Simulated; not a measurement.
# T-SnS2: band edges from 1 to 3 sheets (PBEsol)

How do the band edges of T-SnS2 move as sheets are stacked?

All values are computed: unnamed code, PBEsol, plane waves, scalar-relativistic unless marked; slabs or sheets with vacuum, the vacuum level from the planar mean of the electrostatic potential.

| sheets | ionisation potential (eV) | affinity (eV) | gap (eV) | gap on the path |
| --- | --- | --- | --- | --- |
| 1 | 6.75 | 5.21 | 1.54 | indirect, from a point between Γ and M to M |
| 2 | 6.62 | 5.21 | 1.41 | indirect, from a point between K and Γ to M |
| 3 | 6.49 | 5.19 | 1.30 | indirect, from a point between K and Γ to a point between Γ and M |

From 1 to 3 sheets the gap goes from 1.54 to 1.30 eV: the valence top moves up by 0.26 eV and the conduction bottom up by 0.02 eV. Most of the change is in the valence band. Levels whose orbitals reach out of the sheet split into bonding and antibonding partners across the gap between sheets, and the partner nearer the gap forms the new edge.

Kohn–Sham gaps are too small, and the added screening by further sheets, which shifts true quasiparticle edges, is missing.

Wall times in the study that this comes from, which may hold more runs than are used here (SnS2, cutoff 420 eV), on shared hosts:

| run | level | atoms | k-mesh | hardware | wall time |
| --- | --- | --- | --- | --- | --- |
| relaxation of atoms | PBEsol+D3(BJ) | 3 | 6×6×1 | 4 threads of Intel Xeon Platinum 8559C (Emerald Rapids) | 1.8 s |
| SCF, states at listed k-points, fields at the nuclei and DOS | PBEsol | 3 | 12×12×1 | 4 threads of Intel Xeon Platinum 8559C (Emerald Rapids) | 2.8 s |
| relaxation of atoms | PBEsol+D3(BJ) | 6 | 6×6×1 | 4 threads of Intel Xeon Platinum 8559C (Emerald Rapids) | 3.1 s |
| SCF, states at listed k-points, fields at the nuclei and DOS | PBEsol | 6 | 12×12×1 | 4 threads of Intel Xeon Platinum 8559C (Emerald Rapids) | 5.7 s |
| relaxation of atoms | PBEsol+D3(BJ) | 9 | 6×6×1 | 4 threads of Arm Neoverse V2 | 8 s |
| SCF, states at listed k-points, fields at the nuclei and DOS | PBEsol | 9 | 12×12×1 | 4 threads of Arm Neoverse V2 | 17 s |
